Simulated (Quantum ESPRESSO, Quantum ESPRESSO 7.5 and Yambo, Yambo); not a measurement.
## MoS2 (2H monolayer): G0W0 with Yambo, start to end

Aim: the G0W0 gap of MoS2 (2H monolayer) on PBE, step by step.

Main program and level: Quantum ESPRESSO 7.5 and Yambo 5.3.0; PBE and many-body steps on it, plane waves.

**The experiments to reproduce.**

- Gap 2.161 ± 0.003 eV: free-particle direct gap at K; magneto-absorption of Rydberg excitons; 4 K; monolayer (exfoliated monolayer encapsulated in hBN, sample 1) (“Revealing exciton masses and dielectric properties of monolayer semiconductors with high magnetic fields”, 2019, pmc:6744484).

- Gap 1.7 eV: STS gap over single and lateral double sulfur vacancies; scanning tunnelling spectroscopy; 4.3 K; monolayer on graphite (“Probing the Relationship between Defects and Enhanced Mobility in MoS2 Monolayers Grown by Mo Foil”, 2024, arxiv:2405.17373).

- Gap 2.7 ± 0.01 eV: quasiparticle gap at K, electron density 1.8e12 cm-2; photoluminescence excitation spectroscopy; 80 K; monolayer on SiO2/Si (“Optically discriminating carrier-induced quasiparticle band gap and exciton energy renormalization in monolayer MoS2”, 2017, arxiv:1712.00820).

- Gap 1.82 eV: direct-gap emission peak from PL (optical, includes excitonic effects); photoluminescence spectroscopy; monolayer (exfoliated flake plasma-etched down to monolayer on SiO2/Si) (“Topography preserved microwave plasma etching for top-down layer engineering in MoS2 and other van der Waals materials”, 2016, arxiv:1612.04125).

- Gap 1.83 eV: direct optical gap (absorption threshold, includes excitonic effects); spectroscopic ellipsometry, absorption edge extrapolation; monolayer (CVD-grown monolayer transferred to fused silica) on fused silica (“Broad Band Optical Properties of Large Area Monolayer CVD Molybdenum Disulfide”, 2014, arxiv:1407.6997).

This is a selection; 32 further reports are not listed.

**1. The structure**

The cell holds 3 atoms: 1 Mo and 2 S. Its edges and angles: a = 3.185 Å, b = 3.185 Å, c = 16.000 Å, α = 90.0°, β = 90.0°, γ = 120.0°. Vacuum lies along c.

The structure was relaxed with PBE. The runs that relaxed it are not among those shown.

**2. Ground state**

This step: Quantum ESPRESSO 7.5; DFT, PBE, plane waves, norm-conserving pseudopotentials.

The ground-state density comes first.

pw.in reads:

```
&control
  calculation = 'scf'
  prefix = 'x'
  outdir = 'o'
  pseudo_dir = 'pseudo'
/
&system
  ibrav = 0
  nat = 3
  ntyp = 2
  ecutwfc = 72.0
  nbnd = 18
  force_symmorphic = .true.
/
&electrons
  conv_thr = 1e-10
  electron_maxstep = 80
  mixing_beta = 0.5
/
ATOMIC_SPECIES
  Mo 95.95 Mo.upf
  S 32.06 S.upf
CELL_PARAMETERS angstrom
  3.1851870510 -0.0000000003 0.0000000000
  -1.5925935253 2.7584529021 0.0000000000
  0.0000000000 0.0000000000 16.0000000000
ATOMIC_POSITIONS crystal
  Mo 0.3333333333 0.6666666667 0.5000000000
  S 0.6666666667 0.3333333333 0.5976878787
  S 0.6666666667 0.3333333333 0.4023121213
K_POINTS automatic
  12 12 1 0 0 0
```

Command:

```
> OMP_NUM_THREADS=1 mpirun -n 4 pw.x -nk 4 -in pw.in > pw.out
```

The program printed:

```text
Program PWSCF v.7.5 starts

     This program is part of the open-source Quantum ESPRESSO suite
     for quantum simulation of materials; please cite
         "P. Giannozzi et al., J. Phys.:Condens. Matter 21 395502 (2009);
         "P. Giannozzi et al., J. Phys.:Condens. Matter 29 465901 (2017);
         "P. Giannozzi et al., J. Chem. Phys. 152 154105 (2020);
     in publications or presentations arising from this work. More details at
     Message from routine setup:
     using ibrav=0 with symmetry is DISCOURAGED, use correct ibrav instead

     G-vector sticks info

     bravais-lattice index     =            0
     lattice parameter (alat)  =       6.0191  a.u.
     unit-cell volume          =     948.6742 (a.u.)^3
     number of atoms/cell      =            3
     number of atomic types    =            2
     number of electrons       =        26.00
     number of Kohn-Sham states=           18
     kinetic-energy cutoff     =      72.0000  Ry
     charge density cutoff     =     288.0000  Ry
     scf convergence threshold =      1.0E-10
     mixing beta               =       0.5000
     number of iterations used =            8  plain     mixing
     Exchange-correlation= PBE
                           (   1   4   3   4   0   0   0)

     celldm(1)=   6.019131  celldm(2)=   0.000000  celldm(3)=   0.000000
     celldm(4)=   0.000000  celldm(5)=   0.000000  celldm(6)=   0.000000

     crystal axes: (cart. coord. in units of alat)
               a(1) = (   1.000000  -0.000000   0.000000 )
               a(2) = (  -0.500000   0.866025   0.000000 )
               a(3) = (   0.000000   0.000000   5.023253 )

     reciprocal axes: (cart. coord. in units 2 pi/alat)
               b(1) = (  1.000000  0.577350 -0.000000 )
               b(2) = (  0.000000  1.154701 -0.000000 )
               b(3) = ( -0.000000 -0.000000  0.199074 )
     Pseudo is Norm-conserving + core correction, Zval = 14.0
     Generated using ONCVPSP code by D. R. Hamann
     Using radial grid of 1640 points,  6 beta functions with:
     Pseudo is Norm-conserving + core correction, Zval =  6.0
     Generated using ONCVPSP code by D. R. Hamann
     Using radial grid of 1146 points,  6 beta functions with:
     Mo               14.00    95.95000     Mo( 1.00)
     S                 6.00    32.06000     S ( 1.00)

     12 Sym. Ops. (no inversion) found

   Cartesian axes

     site n.     atom                  positions (alat units)
         1        Mo     tau(   1) = (  -0.0000000   0.5773503   2.5116264  )
         2        S      tau(   2) = (   0.5000000   0.2886751   3.0023374  )
         3        S      tau(   3) = (   0.5000000   0.2886751   2.0209155  )

     number of k points=    19
                       cart. coord. in units 2pi/alat
        k(    1) = (   0.0000000   0.0000000   0.0000000), wk =   0.0138889
        k(    2) = (   0.0000000   0.0962250   0.0000000), wk =   0.0833333
        k(    3) = (   0.0000000   0.1924501   0.0000000), wk =   0.0833333
        k(    4) = (   0.0000000   0.2886751   0.0000000), wk =   0.0833333
        k(    5) = (   0.0000000   0.3849002   0.0000000), wk =   0.0833333
        k(    6) = (   0.0000000   0.4811252   0.0000000), wk =   0.0833333
        k(    7) = (  -0.0000000  -0.5773503   0.0000000), wk =   0.0416667
        k(    8) = (   0.0833333   0.1443376   0.0000000), wk =   0.0833333
        k(    9) = (   0.0833333   0.2405626   0.0000000), wk =   0.1666667
        k(   10) = (   0.0833333   0.3367877   0.0000000), wk =   0.1666667
     [... 7 further rows ...]
        k(   18) = (   0.2500000   0.5292377   0.0000000), wk =   0.1666667
        k(   19) = (   0.3333333   0.5773503   0.0000000), wk =   0.0277778

     Dense  grid:    78259 G-vectors     FFT dimensions: (  36,  36, 180)

     Initial potential from superposition of free atoms

     starting charge      25.9985, renormalised to      26.0000
     Starting wfcs are   18 randomized atomic wfcs

     per-process dynamical memory:    68.7 Mb

     Self-consistent Calculation

     iteration #  1     ecut=    72.00 Ry     beta= 0.50

     total energy              =    -184.69532139 Ry
     estimated scf accuracy    <       0.45894136 Ry

     iteration #  2     ecut=    72.00 Ry     beta= 0.50

     total energy              =    -184.63331439 Ry
     estimated scf accuracy    <       1.83440688 Ry

     iteration #  3     ecut=    72.00 Ry     beta= 0.50

     total energy              =    -184.89605608 Ry
     estimated scf accuracy    <       0.02970275 Ry

     iteration #  4     ecut=    72.00 Ry     beta= 0.50

     total energy              =    -184.89933024 Ry
     estimated scf accuracy    <       0.00151683 Ry

     iteration #  5     ecut=    72.00 Ry     beta= 0.50

     total energy              =    -184.89966033 Ry
     estimated scf accuracy    <       0.00010849 Ry

     iteration #  6     ecut=    72.00 Ry     beta= 0.50

     total energy              =    -184.89967220 Ry
     estimated scf accuracy    <       0.00000450 Ry

     iteration #  7     ecut=    72.00 Ry     beta= 0.50

     total energy              =    -184.89967384 Ry
     estimated scf accuracy    <       0.00000309 Ry

     iteration #  8     ecut=    72.00 Ry     beta= 0.50

     total energy              =    -184.89967438 Ry
     estimated scf accuracy    <       0.00000019 Ry

     iteration #  9     ecut=    72.00 Ry     beta= 0.50

     total energy              =    -184.89967439 Ry
     estimated scf accuracy    <       0.00000007 Ry

     iteration # 10     ecut=    72.00 Ry     beta= 0.50

     total energy              =    -184.89967440 Ry
     estimated scf accuracy    <          5.3E-09 Ry

     iteration # 11     ecut=    72.00 Ry     beta= 0.50

     total energy              =    -184.89967440 Ry
     estimated scf accuracy    <          5.9E-10 Ry

     iteration # 12     ecut=    72.00 Ry     beta= 0.50

     End of self-consistent calculation

          k = 0.0000 0.0000 0.0000 (  9735 PWs)   bands (ev):

   -60.6249 -34.7609 -34.5546 -34.5546 -13.8097 -12.5096  -5.3276  -2.3418
    -2.3418  -1.4985  -1.2395  -1.2395   0.2653   3.0177   3.0177   3.2627
     3.2627   5.6114

          k = 0.0000 0.0962 0.0000 (  9746 PWs)   bands (ev):

   -60.6224 -34.7560 -34.5799 -34.5604 -13.7079 -12.4677  -5.2111  -2.5693
    -2.2353  -1.9914  -1.4018  -0.9034   0.2130   2.8848   2.9881   3.1479
     3.1959   5.7914

          k = 0.0000 0.1925 0.0000 (  9742 PWs)   bands (ev):

   -60.6157 -34.7425 -34.6484 -34.5761 -13.4186 -12.3487  -4.9179  -3.0920
    -2.6360  -1.9382  -1.7845  -0.8120  -0.0215   2.5605   2.8317   2.8806
     3.6046   6.2089

          k = 0.0000 0.2887 0.0000 (  9784 PWs)   bands (ev):

     [... further k-points ...]

     highest occupied, lowest unoccupied level (ev):     0.2653    1.9227

!    total energy              =    -184.89967440 Ry
     estimated scf accuracy    <          1.9E-11 Ry

     The total energy is the sum of the following terms:
     one-electron contribution =    -790.89235891 Ry
     hartree contribution      =     396.98430678 Ry
     xc contribution           =     -33.33664116 Ry
     ewald contribution        =     242.34501889 Ry

     convergence has been achieved in  12 iterations

     XML data file, charge density, pseudopotentials, collected wavefunctions

=------------------------------------------------------------------------------=
   JOB DONE.
=------------------------------------------------------------------------------=
```

Wall time 23 s (4 MPI ranks of Arm Neoverse V1, shared host); peak memory 0.44 GiB.

This step gave:

- total energy: -2515.6882 eV
- gap: 1.657 eV
- k of the valence top: 0, 0, 0
- k of the conduction bottom: 0.3333, 0.3333, 0
- least direct gap: 1.676 eV

The gap is indirect, with the least direct gap 0.018 eV higher.

**3. Bands along the symmetry lines**

The cheap functional maps the bands first; the places of the edges decide which points the dearer methods must see.

pw.in reads:

```
&control
  calculation = 'bands'
  prefix = 'x'
  outdir = 'o'
  pseudo_dir = 'pseudo'
/
&system
  ibrav = 0
  nat = 3
  ntyp = 2
  ecutwfc = 72.0
  nbnd = 19
  force_symmorphic = .true.
/
&electrons
  conv_thr = 1e-9
  electron_maxstep = 80
  diago_full_acc = .true.
  diago_thr_init = 5e-6
/
ATOMIC_SPECIES
  Mo 95.95 Mo.upf
  S 32.06 S.upf
CELL_PARAMETERS angstrom
  3.1851870510 -0.0000000003 0.0000000000
  -1.5925935253 2.7584529021 0.0000000000
  0.0000000000 0.0000000000 16.0000000000
ATOMIC_POSITIONS crystal
  Mo 0.3333333333 0.6666666667 0.5000000000
  S 0.6666666667 0.3333333333 0.5976878787
  S 0.6666666667 0.3333333333 0.4023121213
K_POINTS crystal
  25
  0.00000000 0.00000000 0.00000000 1
  0.06250000 0.00000000 0.00000000 1
  0.12500000 0.00000000 0.00000000 1
  0.18750000 0.00000000 0.00000000 1
  0.25000000 0.00000000 0.00000000 1
  0.31250000 0.00000000 0.00000000 1
  0.37500000 0.00000000 0.00000000 1
  0.43750000 0.00000000 0.00000000 1
  0.50000000 0.00000000 0.00000000 1
  0.47916667 0.04166667 0.00000000 1
  0.45833333 0.08333333 0.00000000 1
  0.43750000 0.12500000 0.00000000 1
  0.41666666 0.16666666 0.00000000 1
  0.39583333 0.20833333 0.00000000 1
  0.37500000 0.25000000 0.00000000 1
  0.35416666 0.29166666 0.00000000 1
  0.33333333 0.33333333 0.00000000 1
  0.29166666 0.29166666 0.00000000 1
  0.25000000 0.25000000 0.00000000 1
  0.20833333 0.20833333 0.00000000 1
  0.16666666 0.16666666 0.00000000 1
  0.12500000 0.12500000 0.00000000 1
  0.08333333 0.08333333 0.00000000 1
  0.04166667 0.04166667 0.00000000 1
  0.00000000 0.00000000 0.00000000 1
```

The program printed:

```text
[banner, memory and clock lines left out]
Program PWSCF v.7.5 starts

     Atomic positions and unit cell read from directory:
     o/x.save/

     Message from routine setup:
     using ibrav=0 with symmetry is DISCOURAGED, use correct ibrav instead

     G-vector sticks info

     bravais-lattice index     =            0
     lattice parameter (alat)  =       6.0191  a.u.
     unit-cell volume          =     948.6742 (a.u.)^3
     number of atoms/cell      =            3
     number of atomic types    =            2
     number of electrons       =        26.00
     number of Kohn-Sham states=           19
     kinetic-energy cutoff     =      72.0000  Ry
     charge density cutoff     =     288.0000  Ry
     Exchange-correlation= PBE
                           (   1   4   3   4   0   0   0)

     celldm(1)=   6.019131  celldm(2)=   0.000000  celldm(3)=   0.000000
     celldm(4)=   0.000000  celldm(5)=   0.000000  celldm(6)=   0.000000

     crystal axes: (cart. coord. in units of alat)
               a(1) = (   1.000000  -0.000000   0.000000 )
               a(2) = (  -0.500000   0.866025   0.000000 )
               a(3) = (   0.000000   0.000000   5.023253 )

     reciprocal axes: (cart. coord. in units 2 pi/alat)
               b(1) = (  1.000000  0.577350 -0.000000 )
               b(2) = (  0.000000  1.154701 -0.000000 )
               b(3) = ( -0.000000 -0.000000  0.199074 )
     Pseudo is Norm-conserving + core correction, Zval = 14.0
     Generated using ONCVPSP code by D. R. Hamann
     Using radial grid of 1640 points,  6 beta functions with:
     Pseudo is Norm-conserving + core correction, Zval =  6.0
     Generated using ONCVPSP code by D. R. Hamann
     Using radial grid of 1146 points,  6 beta functions with:
     Mo               14.00    95.95000     Mo( 1.00)
     S                 6.00    32.06000     S ( 1.00)

     12 Sym. Ops. (no inversion) found

   Cartesian axes

     site n.     atom                  positions (alat units)
         1        Mo     tau(   1) = (  -0.0000000   0.5773503   2.5116264  )
         2        S      tau(   2) = (   0.5000000   0.2886751   3.0023374  )
         3        S      tau(   3) = (   0.5000000   0.2886751   2.0209155  )

     number of k points=    25
                       cart. coord. in units 2pi/alat
        k(    1) = (   0.0000000   0.0000000   0.0000000), wk =   0.0800000
        k(    2) = (   0.0625000   0.0360844   0.0000000), wk =   0.0800000
        k(    3) = (   0.1250000   0.0721688   0.0000000), wk =   0.0800000
[...]
[... 13 further rows ...]
        k(   24) = (   0.0416667   0.0721688   0.0000000), wk =   0.0800000
        k(   25) = (   0.0000000   0.0000000   0.0000000), wk =   0.0800000

     Dense  grid:    78259 G-vectors     FFT dimensions: (  36,  36, 180)

     The potential is recalculated from file :
     o/x.save/charge-density

     Starting wfcs are   18 randomized atomic wfcs +    1 random wfcs

     Band Structure Calculation

     End of band structure calculation

          k = 0.0000 0.0000 0.0000 (  9735 PWs)   bands (ev):

   -60.6250 -34.7610 -34.5547 -34.5547 -13.8098 -12.5097  -5.3277  -2.3418
    -2.3418  -1.4986  -1.2395  -1.2395   0.2653   3.0177   3.0177   3.2627
     3.2627   5.6114   6.0381

          k = 0.0625 0.0361 0.0000 (  9744 PWs)   bands (ev):

   -60.6236 -34.7583 -34.5691 -34.5580 -13.7522 -12.4859  -5.2611  -2.4737
[...]
3.1963   5.7183   6.1137

          k = 0.1250 0.0722 0.0000 (  9746 PWs)   bands (ev):

[...]
3.3858   5.9766   6.3355

[...]
k = 0.0417 0.0722 0.0000 (  9735 PWs)   bands (ev):

[...]
3.1734   5.7506   6.1387

          k = 0.0000 0.0000 0.0000 (  9735 PWs)   bands (ev):

   -60.6250 -34.7610 -34.5547 -34.5547 -13.8098 -12.5096  -5.3277  -2.3418
    -2.3418  -1.4985  -1.2395  -1.2395   0.2653   3.0177   3.0177   3.2627
     3.2627   5.6114   6.0381

     XML data file, pseudopotentials, collected wavefunctions
```

Elapsed: 10 s, on 4 MPI ranks; peak memory 0.35 GiB; 42 s of CPU time.

This step gave:

| Quantity | Value |
| --- | --- |
| gap | 1.657 eV |
| k of the valence top | 0, 0, 0 |
| k of the conduction bottom | 0.3333, 0.3333, 0 |
| least direct gap | 1.676 eV |

The gap is 1.657 eV, as in the run before at this level.

Electronic bands along the path, in eV, zero at the top of the highest filled band:

| point | band 10 | band 11 | band 12 | band 13 | band 14 | band 15 | band 16 | band 17 |
| --- | --- | --- | --- | --- | --- | --- | --- | --- |
| Γ | -1.76 | -1.50 | -1.50 | 0.00 | 2.75 | 2.75 | 3.00 | 3.00 |
| halfway | -2.48 | -1.79 | -1.32 | -0.72 | 2.17 | 2.35 | 2.89 | 3.76 |
| M | -3.16 | -1.86 | -0.98 | -0.63 | 2.23 | 2.74 | 3.86 | 4.29 |
| halfway | -3.12 | -2.35 | -1.88 | -0.32 | 2.12 | 3.02 | 3.49 | 4.37 |
| K | -3.55 | -2.86 | -2.15 | -0.02 | 1.66 | 3.06 | 3.53 | 4.84 |
| halfway | -3.17 | -1.97 | -1.04 | -0.78 | 1.93 | 2.47 | 2.66 | 4.15 |
| Γ | -1.76 | -1.50 | -1.50 | 0.00 | 2.75 | 2.75 | 3.00 | 3.00 |

(Continued in part 2 of 3.)

[Paths, hosts, dates, memory and timing lines, banners, echoed tables and standing remarks are left out of the program output.]

[Logs are printed without paths, hosts, clocks, repeated set-up lines and the standing remarks that a program may print on its own settings, such as how far it seeks lower states.]

[Runs of the session that timed out or met a known fault of the program may be left out.]

[Hosts, paths, dates, database ids (printed as entryN), source tags and the programs' standing remarks are cut or masked in the printed files.]
